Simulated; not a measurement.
# Ge (Germanium, Fd-3m): lattice thermal conductivity

Aim: the lattice thermal conductivity of Germanium against temperature, and which phonons carry it.

Program: an electronic-structure code. Level of theory: DFT PBEsol, scalar-relativistic, plane waves, PAW. Results are calculated unless marked as measured.

**1. Starting point**

It takes space group Fd-3m (No. 227, cubic). Conventional cell: a = 5.658 Å, b = 5.658 Å, c = 5.658 Å, α = 90.00°, β = 90.00°, γ = 90.00°. Ge has 4 Ge at 2.45 Å nearest.

**2. Probe on a coarse mesh**

A cheap single point shows whether the cell is a metal or an insulator and how far it is from rest; that sets the k-mesh and the occupations of what follows.

Contents of input.yaml:

```yaml
crystal:
  lattice:
    - [0.0, 2.82891, 2.82891]
    - [2.82891, 0.0, 2.82891]
    - [2.82891, 2.82891, 0.0]
  atoms:
    - { symbol: Ge, position: [0.0, 0.0, 0.0] }
    - { symbol: Ge, position: [0.25, 0.25, 0.25] }
kpoints:
  mp_grid: { grid: [6, 6, 6] }
hamiltonian:
  xc: pbesol
scf:
  occupations: { method: gaussian, width: 0.1 }
output:
  forces: true
  stress: true
  eigenvalues: true
```

On the command line:

```console
dft run input.yaml --threads 16 --pin off --max-ram 30720MiB --backend cpu --events-out ev --progress --plain --runs-dir out
```

Numbers of over 12 decimals in the logs are rounded to 6 here.

Log:

```text
Engine: dft, aarch64-unknown-linux-gnu
Pseudopotentials: kind: paw
Pseudopotential: Ge, paw, valence charge 14, recommended cutoff 420 eV (normal), Ge.paw
Functional definition: PBEsol
  exchange = pbesol_x
  correlation = pbesol_c
Crystal: 2 atoms, lattice volume = 45.278 Å³
Basis set: ecut = 420 eV, 893 PW (Γ), exchange–correlation on 54×54×54 points (8 copies of the dense FFT grid, shifted against one another)
Bands: 18, of which v1, the nominal top of the filled ones, is band 14 counted from 1 (13 counted from 0)
Symmetry: 48 space group operations
Space group: Fd-3m (ITA 227), of the structure as read, at distance tolerance 3.6e-5 Å
k-points: 16 of 216
Non-local potential: Ge, projectors of the file, l = 0: 2, l = 1: 2, l = 2: 3, l = 3: 1
PAW form: soft (Blöchl's): semilocal exchange-correlation on the pseudo side does not see the compensation charge
PAW frozen core: Ge, regenerated for the run's functional, and the local potential with it (the file was generated under x = pbe(κ = 0.804, μ = 0.219515), c = pbe(β = 0.066725))
PAW one-centre angular grid: Ge, 590 points (default); XC on 64 Gauss nodes
Initial density: superposition of atomic densities (neutral atoms: chi_scale 0, normalization atom), corrected by the library's trained network
Initial wavefunctions: pseudopotential atomic-orbital guess
Functional: x = pbesol(κ = 0.804, μ = 0.123457), c = pbesol(β = 0.046)
SCF iter   1: F=—  HF=-8506.947790 eV  |F-HF|=—  |Δ(HF+E_count)|=         —  Δρ=1.96e-3  dr2=2.03e-3  ethr=1.77e-3  ⟨swp⟩=5.6  Hψ=1326  notcnv=0
preconditioner: auto → none  [insulator: Δε(μ)=0.113 eV  Ē_g=23.350 eV  σ=0.100 eV  W_gap=0.53  n_scr=14 (ndim 8)  ℏωp=29.2 eV  f_vac=0.080  D(μ)=0.29/eV (n_scr^D=0)  ε∞_Penn≈2.6]
SCF iter   2: F=—  HF=-8506.946546 eV  |F-HF|=—  |Δ(HF+E_count)|=   1.24e-3  Δρ=1.01e-3  dr2=3.36e-4  ethr=7.26e-6  ⟨swp⟩=2.6  Hψ=600  notcnv=0
SCF iter   3: F=—  HF=-8506.946652 eV  |F-HF|=—  |Δ(HF+E_count)|=   1.06e-4  Δρ=2.74e-4  dr2=2.33e-5  ethr=1.20e-6  ⟨swp⟩=2.0  Hψ=513  notcnv=0
SCF iter   4: F=—  HF=-8506.946625 eV  |F-HF|=—  |Δ(HF+E_count)|=   2.77e-5  Δρ=8.49e-5  dr2=2.23e-6  ethr=8.30e-8  ⟨swp⟩=2.0  Hψ=513  notcnv=0
SCF iter   5: F=—  HF=-8506.946625 eV  |F-HF|=—  |Δ(HF+E_count)|=   7.63e-7  Δρ=2.90e-5  dr2=2.60e-7  ethr=7.95e-9  ⟨swp⟩=2.0  Hψ=507  notcnv=0
SCF iter   6: F=-8506.946625 eV  HF=-8506.946625 eV  |F-HF|=2.27e-9  |Δ(HF+E_count)|=   5.42e-8  Δρ=4.53e-6  dr2=5.33e-9  ethr=3.57e-10  ⟨swp⟩=5.0  Hψ=1290  notcnv=0
SCF 1 converged in 6 iterations: F = -8506.946625 eV  dr2 = 5.33e-9
  greatest PAW one-centre occupation: 0.998 electrons in one spin orbital (limit 2), on the Ge atom at site 1 (counted from 0), in its partial waves of l = 2
SCF converged after 6 iterations
Free energy (F): -8506.946625 eV
Harris-Foulkes:  -8506.946625 eV  (|F-HF|=2.27e-9)
Internal energy: -8506.945205 eV  (E = F + TS)
E sigma→0 (E₀):  -8506.945915 eV
Entropy (-TS):   -0.001420 eV (-0.710 meV/atom)
Fermi energy:    8.474093 eV
--- Per-component energies (eV) ---
  E_band       = -302.091374
  E_kinetic    = 223.377623
  E_local      = -4944.783198  (includes V_loc(G=0)·N_el)
  E_nonlocal   = 840.574860
  E_hartree    = 2167.711827
  E_xc         = -150.017341
  E_vxc        = -129.578966  (∫ρ·V_xc dr)
  E_paw        = -3958.510845  (= ΣΔE_a)
  E_vpaw       = -627.110856  (= ΣTr[D̂ρ^β])
  E_aug_tail   = 0.000703  (compensation charges beyond the density's cutoff)
  E_ewald      = -2687.134708
  E_core_change = 1.835872  (= ΣΔE_core)
  E_smearing   = -0.001420  (= −TS)
  E_closure    = -0.000000  (closes the sum)
  Σ components = -8506.946625   (vs F -8506.946625, Δ=0.00e0)
--- Forces (eV/Å), atoms counted from 1 ---
  atom   1  Ge    -0.00000000     0.00000000    -0.00000000
  atom   2  Ge    -0.00000000    -0.00000000    -0.00000000
  max |Σ_I F_I| component: 1.02e-16 eV/Å
--- Stress (GPa, compression-positive) ---
        0.718491      -0.000000      -0.000000
        0.000000       0.718491       0.000000
        0.000000      -0.000000       0.718491
  P = ⅓ Tr σ = 0.7185 GPa (7.185 kbar)
--- Band table (eV; the first three rows and the last of 16) ---
  k-point 0: bands = [... 10 lower, -4.3456, 8.4337, 8.4507, 8.4507, 8.4507, 10.9728, 10.9728, 10.9728]
  k-point 1: bands = [... 10 lower, -4.0084, 5.2631, 7.9255, 7.9255, 9.3575, 11.6662, 11.6662, 12.5572]
  k-point 2: bands = [... 10 lower, -3.0728, 2.3384, 7.2796, 7.2796, 8.7944, 12.1873, 12.1873, 15.3941]
  k-point 15: bands = [... 10 lower, -0.3768, -0.3768, 4.6877, 4.6877, 11.0772, 11.0772, 14.9621, 14.9621]
```

Wall time 0.5 s (16 threads of Arm Neoverse N1, shared host); peak memory 0.34 GiB; 2.4 s of CPU time.

The column dr2 measures how far the density is from self-consistency, as an energy; F and HF (Harris–Foulkes) agree once it is small.

This step gave:

* pressure: 0.7185 GPa
* volume per atom: 22.64 Å³
* gap on the k-mesh: 0 eV

The start is under 0.72 GPa at this level and looks like a metal on this mesh.

**3. Relaxation**

Phonons are second derivatives about a minimum, so cell and atoms are relaxed first, inside the symmetry of the start.

input.yaml, as its differences from that of step 2:

```diff
@@ -9,3 +9,3 @@
 kpoints:
-  mp_grid: { grid: [6, 6, 6] }
+  mp_grid: { grid: [14, 14, 14] }
 hamiltonian:
@@ -18 +18,6 @@
   eigenvalues: true
+relax:
+  adjacent_minimum: "off"
+  f_tol: 0.005
+  max_steps: 80
+  cell: { stress_tol: 0.05 }
```

Log:

```text
[...]
Crystal: 2 atoms, lattice volume = 45.278 Å³
Basis set: ecut = 420 eV, 893 PW (Γ), exchange–correlation on 54×54×54 points (8 copies of the dense FFT grid, shifted against one another)
Bands: 18, of which v1, the nominal top of the filled ones, is band 14 counted from 1 (13 counted from 0)
Symmetry: 48 space group operations
[...]
k-points: 104 of 2744
[...]
SCF iter   1: F=—  HF=-8506.994430 eV  |F-HF|=—  |Δ(HF+E_count)|=         —  Δρ=2.54e-3  dr2=3.48e-3  ethr=1.77e-3  ⟨swp⟩=5.7  Hψ=8772  notcnv=0
[...]
SCF iter   6: F=-8506.993072 eV  HF=-8506.993072 eV  |F-HF|=2.09e-9  |Δ(HF+E_count)|=   3.61e-8  Δρ=2.07e-6  dr2=9.13e-10  ethr=3.42e-10  ⟨swp⟩=5.0  Hψ=8415  notcnv=0
SCF 1 converged in 6 iterations: F = -8506.993072 eV  dr2 = 9.13e-10
[...]
relax step   1: F+E_penalty+E_count = -8506.99307175 eV  Δ(F+E_penalty+E_count) = +0.000e0 eV  max|allowed force component| = 1.388e-17 eV/Å  Δτ_max = 0.0000 Å  P = +0.654 GPa  Ω = 45.278 Å³  (6 SCF iters, dr2 threshold 1.00e-7 eV, accepted)
Crystal: 2 atoms, lattice volume = 45.629 Å³
[...]
iter 1 solved again at ethr=3.11e-7 eV; its pass at ethr=3.10e-3 eV (dr2=8.71e-5 eV) is discarded
[...]
SCF iter   5: F=-8506.993867 eV  HF=-8506.993867 eV  |F-HF|=5.31e-8  |Δ(HF+E_count)|=   1.88e-7  Δρ=8.75e-6  dr2=2.50e-8  ethr=5.10e-10  ⟨swp⟩=5.0  Hψ=8162  notcnv=0
SCF 2 converged in 5 iterations: F = -8506.993867 eV  dr2 = 2.50e-8
relax step   2: F+E_penalty+E_count = -8506.99386709 eV  Δ(F+E_penalty+E_count) = -7.953e-4 eV  max|allowed force component| = 1.561e-17 eV/Å  Δτ_max = 0.0000 Å  P = +0.122 GPa  Ω = 45.629 Å³  energy of the carried Pulay correction = -5.085e-5 eV  (5 SCF iters, dr2 threshold 2.00e-7 eV, accepted)
Crystal: 2 atoms, lattice volume = 45.710 Å³
[...]
SCF iter   5: F=-8506.993887 eV  HF=-8506.993887 eV  |F-HF|=2.46e-9  |Δ(HF+E_count)|=   9.34e-9  Δρ=1.54e-6  dr2=9.97e-10  ethr=5.31e-11  ⟨swp⟩=3.5  Hψ=5429  notcnv=0
SCF 3 converged in 5 iterations: F = -8506.993887 eV  dr2 = 9.97e-10
relax step   3: F+E_penalty+E_count = -8506.99388713 eV  Δ(F+E_penalty+E_count) = -2.004e-5 eV  max|allowed force component| = 5.551e-17 eV/Å  Δτ_max = 0.0000 Å  P = +0.002 GPa  Ω = 45.710 Å³  energy of the carried Pulay correction = -6.260e-5 eV  (5 SCF iters, dr2 threshold 3.74e-8 eV, accepted)
[...]
SCF iter   1: F=—  HF=-8506.993955 eV  |F-HF|=—  |Δ(HF+E_count)|=         —  Δρ=5.39e-6  dr2=2.79e-9  ethr=2.35e-7  ⟨swp⟩=2.4  Hψ=12823  notcnv=0
eigensolver tolerance schedule: the retry pair's looser diagonalisation over-reported the residual by 23536.32 of it (diagonalisation noise at an unbounded share of the residual, at the tolerance the schedule requests for it); recorded, not acted on — ethr = c·dr2/N_el stays at c = 1.0e-1
SCF iter   2: F=—  HF=-8506.993952 eV  |F-HF|=—  |Δ(HF+E_count)|=   2.82e-6  Δρ=5.31e-6  dr2=5.49e-9  ethr=9.97e-12  ⟨swp⟩=3.0  Hψ=4531  notcnv=0
[...]
SCF iter   5: F=-8506.993952 eV  HF=-8506.993952 eV  |F-HF|=9.09e-12  |Δ(HF+E_count)|=  7.82e-11  Δρ=1.21e-7  dr2=9.59e-12  ethr=1.00e-12  ⟨swp⟩=5.0  Hψ=7079  notcnv=0
SCF 4 converged in 5 iterations: F = -8506.993952 eV  dr2 = 9.59e-12
relax step   4: F+E_penalty+E_count = -8506.99395170 eV  Δ(F+E_penalty+E_count) = -6.457e-5 eV  max|allowed force component| = 7.401e-17 eV/Å  Δτ_max = 0.0000 Å  P = +0.002 GPa  Ω = 45.710 Å³  stress off target by 2.39e-3 GPa  SCF on the basis re-selected at this cell (its energy is not comparable with the rows above)  (5 SCF iters)
basis re-selected at this cell: Δ(F+E_penalty+E_count) = -6.457e-5 eV, ΔP = +0.000 GPa vs the last step (what re-selecting the basis moved, of the pressure what is left beyond the Pulay correction that the steps carried, after the strain that the cell walked since its last selection, with what the two solves' SCF thresholds leave and, on support functions, any second-order correction that the steps lacked; it is no m [...]
SCF converged after 5 iterations
Free energy (F): -8506.993952 eV
[...]
Internal energy: -8506.993706 eV  (E = F + TS)
E sigma→0 (E₀):  -8506.993829 eV
Entropy (-TS):   -0.000246 eV (-0.123 meV/atom)
Fermi energy:    8.330601 eV
[...]
--- Stress (GPa, compression-positive) ---
        0.002386       0.000000       0.000000
        0.000000       0.002386      -0.000000
        0.000000      -0.000000       0.002386
  P = ⅓ Tr σ = 0.0024 GPa (0.024 kbar)
--- Band table (eV; the first three rows and the last of 104) ---
  k-point 0: bands = [... 10 lower, -4.4074, 8.2119, 8.3153, 8.3153, 8.3153, 10.8378, 10.8378, 10.8378]
  k-point 1: bands = [... 10 lower, -4.3454, 6.9663, 8.1901, 8.1901, 9.1324, 11.0046, 11.0046, 11.1013]
  k-point 2: bands = [... 10 lower, -4.1611, 5.5816, 7.9041, 7.9041, 9.2458, 11.3862, 11.3862, 11.9994]
  k-point 103: bands = [... 10 lower, -0.4578, -0.4578, 4.4571, 4.4571, 11.9182, 11.9182, 13.6246, 13.6246]
--- Relaxed structure (3 steps of the walk, 3 accepted, 1 SCFs on fresh bases) ---
  F+E_penalty+E_count = -8506.99395170 eV   max|allowed force component| = 7.401e-17 eV/Å   (the final SCF, on the basis selected at the relaxed cell)
  cell:  # Å, volume = 45.7102 Å³
    - [0, 2.837882, 2.837882]
    - [2.837882, 0, 2.837882]
    - [2.837882, 2.837882, 0]
  atoms:
    - { symbol: Ge, position: [0, 0, 0] }
    - { symbol: Ge, position: [0.250000, 0.250000, 0.250000] }
```

Elapsed: 3.2 s, on 16 threads; peak memory 0.51 GiB; 36 s of CPU time.

Step by step:

```tsv
step	energy less that of the first step (eV)	largest force component (eV/Å)	pressure (GPa)	volume (Å³)
1	0.0000	0.0000	0.65	45.28
2	-0.0008	0.0000	0.12	45.63
3	-0.0008	0.0000	0.00	45.71
4*	-0.0009	0.0000	0.00	45.71
```

Relaxation steps marked * repeat the geometry before them on a plane-wave basis chosen anew for their cell, so energy and pressure can jump there.

The run keeps the 48 symmetry operations that it works with, so distortions that break them were not tested.

```tsv
conventional cell, symmetrised	before	after	change
a (Å)	5.658	5.676	+0.3 %
b (Å)	5.658	5.676	+0.3 %
c (Å)	5.658	5.676	+0.3 %
volume (Å³/atom)	22.64	22.86	+1.0 %
```

Final coordinates:

```
Ge
1.0
     0.00000    2.83788    2.83788
     2.83788    0.00000    2.83788
     2.83788    2.83788    0.00000
Ge
2
Direct
  0.00000 0.00000 0.00000
  0.25000 0.25000 0.25000
```

This step gave:

```yaml
pressure: 0.002386 GPa
volume_per_atom: 22.86 Å³
```

The relaxation ends with a pressure of 0.00 GPa.

**4. Tight relaxation**

The relaxation is repeated with tighter thresholds on force and stress, since phonons are sensitive to what is left; a change of mesh or smearing in the input moves the cell too.

Contents of input.yaml:

```yaml
crystal:
  lattice:
    - [0.0, 2.8378824029, 2.8378824029]
    - [2.8378824029, 0.0, 2.8378824029]
    - [2.8378824029, 2.8378824029, 0.0]
  atoms:
    - { symbol: Ge, position: [0.0, 0.0, 0.0] }
    - { symbol: Ge, position: [0.25, 0.25, 0.25] }
kpoints:
  mp_grid: { grid: [15, 15, 15] }
hamiltonian:
  xc: pbesol
scf:
  occupations: { method: methfessel_paxton, width: 0.2 }
output:
  forces: true
  stress: true
  eigenvalues: true
relax:
  adjacent_minimum: "off"
  f_tol: 0.001
  max_steps: 60
  cell: { stress_tol: 0.01 }
```

Log:

```text
[...]
Crystal: 2 atoms, lattice volume = 45.710 Å³
Basis set: ecut = 420 eV, 893 PW (Γ), exchange–correlation on 54×54×54 points (8 copies of the dense FFT grid, shifted against one another)
Bands: 18, of which v1, the nominal top of the filled ones, is band 14 counted from 1 (13 counted from 0)
Symmetry: 48 space group operations
[...]
k-points: 120 of 3375
[...]
k-point 119: bands = [... 10 lower, -0.7323, -0.1781, 4.2250, 4.6958, 11.7995, 12.8312, 13.2201, 13.2397]
--- Relaxed structure (1 steps of the walk, 1 accepted, 1 SCFs on fresh bases) ---
[...]
cell:  # Å, volume = 45.7102 Å³
    - [0.0, 2.8378824029, 2.8378824029]
    - [2.8378824029, 0.0, 2.8378824029]
    - [2.8378824029, 2.8378824029, 0.0]
  atoms:
    - { symbol: Ge, position: [0.0, 0.0, 0.0] }
    - { symbol: Ge, position: [0.25, 0.25, 0.25] }
[key lines of the parts left out:]
SCF converged after 5 iterations
Free energy (F): -8506.993951 eV
Fermi energy:    8.331454 eV
P = ⅓ Tr σ = 0.0023 GPa (0.023 kbar)
```

The job ended after 2.2 s (16 threads; peak memory 0.52 GiB).

Little changed from the start: no atom moved by 0.005 Å and no cell edge by 0.1 %.

Numbers from this step:

```
pressure : 0.002346 GPa
```

The residual pressure is 0.0023 GPa, small enough for phonons.

**5. A first try at the third-order batch**

This batch did not finish: the script that drives the runs cut it off, as soon as it could not fit the time left for it.

input.yaml, the sections that differ from step 4:

```yaml
kpoints:
  mp_grid: { grid: [12, 12, 12] }
output:
  eigenvalues: true
phonons:
  method: fd
  qmesh: [6, 6, 6]
  temperatures: { t_max: 1000, t_step: 50 }
  qpath:
    path:
      - [[0.0, 0.0, 0.0], [0.5, 0.0, 0.5], [0.625, 0.25, 0.625]]
      - [[0.375, 0.375, 0.75], [0.0, 0.0, 0.0], [0.5, 0.5, 0.5], [0.5, 0.25, 0.75], [0.5, 0.0, 0.5]]
    npoints: 10
  third_order: { supercell: [3, 3, 3], pair_cutoff: 4.163 }
  lattice_thermal_conductivity:
    qmesh: [19, 19, 19]
    temperatures: [50.0, 100.0, 150.0, 200.0, 300.0, 400.0, 500.0, 600.0, 800.0, 1000.0]
    isotope_mass_variance: [{ species: Ge, variance: 0.0005867 }]
  dielectric: false
# crystal, hamiltonian, scf: as in step 4
# relax: removed
```

Log:

```text
Engine: dft, aarch64-unknown-linux-gnu
Pseudopotentials: kind: paw
Pseudopotential: Ge, paw, valence charge 14, recommended cutoff 420 eV (normal), Ge.paw
Functional definition: PBEsol
  exchange = pbesol_x
  correlation = pbesol_c
Crystal: 12 atoms, lattice volume = 274.261 Å³
Basis set: ecut = 420 eV, 5345 PW (Γ), FFT grids on a1, a1+a2, 2a1+a3, exchange–correlation on 96×96×96 points (8 copies of the dense FFT grid, shifted against one another)
Bands: 108, of which v1, the nominal top of the filled ones, is band 84 counted from 1 (83 counted from 0)
Symmetry: 24 space group operations
k-points: 94 of 288
Non-local potential: Ge, projectors of the file, l = 0: 2, l = 1: 2, l = 2: 3, l = 3: 1
PAW form: soft (Blöchl's): semilocal exchange-correlation on the pseudo side does not see the compensation charge
PAW frozen core: Ge, regenerated for the run's functional, and the local potential with it (the file was generated under x = pbe(κ = 0.804, μ = 0.219515), c = pbe(β = 0.066725))
PAW one-centre angular grid: Ge, 590 points (default); XC on 64 Gauss nodes
Initial density: handed on by an earlier stage of this run
Initial wavefunctions: those handed on with the density
Functional: x = pbesol(κ = 0.804, μ = 0.123457), c = pbesol(β = 0.046)
SCF iter   1: F=—  HF=-51041.957080 eV  |F-HF|=—  |Δ(HF+E_count)|=         —  Δρ=1.47e-8  dr2=3.55e-13  ethr=1.00e-12  ⟨swp⟩=3.0  Hψ=25311  notcnv=0
preconditioner: auto → Kerker (q_TF=auto, 2.514 Å⁻¹)  [metal: Δε(μ)=0.103 eV  Ē_g=23.342 eV  σ=0.200 eV  W_gap=0.38  n_scr=76 (ndim 8)  ℏωp=29.1 eV  f_vac=0.057  D(μ)=0.48/eV (n_scr^D=0)]
SCF iter   2: F=-51041.957080 eV  HF=-51041.957080 eV  |F-HF|=0.00e0  |Δ(HF+E_count)|=  7.28e-12  S|Δr|=    0.00e0  Δρ=8.83e-9  dr2=1.21e-13  ethr=1.00e-12  ⟨swp⟩=2.0  Hψ=18428  notcnv=0
SCF 1 converged in 2 iterations: F = -51041.957080 eV  dr2 = 1.21e-13
[...]
Symmetry: 1 space group operations
k-points: 148 of 288 (time reversal used)
[...]
SCF 2 converged in 10 iterations: F = -51041.957046 eV  dr2 = 1.26e-12
[...]
SCF 3 converged in 4 iterations: F = -51041.957046 eV  dr2 = 8.28e-13
[...]
Symmetry: 2 space group operations
k-points: 94 of 288 (time reversal used)
[...]
SCF 4 converged in 10 iterations: F = -51041.957046 eV  dr2 = 1.73e-12
[...]
SCF 5 converged in 4 iterations: F = -51041.957046 eV  dr2 = 1.27e-12
[...]
k-points: 92 of 288
[...]
SCF 6 converged in 2 iterations: F = -51041.957080 eV  dr2 = 1.23e-13
[...]
k-points: 92 of 288 (time reversal used)
[...]
SCF 7 converged in 11 iterations: F = -51041.957043 eV  dr2 = 8.71e-13
[...]
SCF 8 converged in 5 iterations: F = -51041.957043 eV  dr2 = 9.01e-13
[...]
k-points: 86 of 288
[...]
k-points: 86 of 288 (time reversal used)
[...]
Symmetry: 48 space group operations
k-points: 74 of 288
[...]
k-points: 62 of 288
[...]
Symmetry: 96 space group operations
k-points: 44 of 288
[...]
Symmetry: 72 space group operations
k-points: 38 of 288
[...]
Bands: 486, of which v1, the nominal top of the filled ones, is band 378 counted from 1 (377 counted from 0)
Symmetry: 648 space group operations
k-points: 8 of 64 (time reversal used)
[...]
SCF 42 converged in 10 iterations: F = -229688.806860 eV  dr2 = 9.85e-11
[...]
Symmetry: 4 space group operations
k-points: 18 of 64 (time reversal used)
[...]
SCF 43 converged in 10 iterations: F = -229688.801910 eV  dr2 = 5.77e-10
[...]
SCF 44 converged in 11 iterations: F = -229688.787073 eV  dr2 = 2.90e-10
k-points: 24 of 64 (time reversal used)
[...]
SCF 45 converged in 11 iterations: F = -229688.796952 eV  dr2 = 1.43e-10
[...]
```

It took 44 min on 16 threads.

The run was cut off at the time limit after its SCF cycle had converged; no result of it is taken.

**6. What came out**

```json
{
  "conductivity": "not obtained on sound settings"
}
```

No conductivity was obtained: the third-order run did not finish in the time allowed.

[Logs are printed without paths, hosts, clocks, repeated set-up lines and the standing remarks that a program may print on its own settings, such as how far it seeks lower states.]

[Hosts, paths, dates, database ids (printed as entryN), source tags and the programs' standing remarks are cut or masked in the printed files.]

[A step with changed settings may run another functional than the one named; its input shows which.]

[Pressures of single members of a volume series are the stress at the run's cutoff; with an incomplete basis they can lie off −dE/dV of the same runs, and they are not shown converged.]
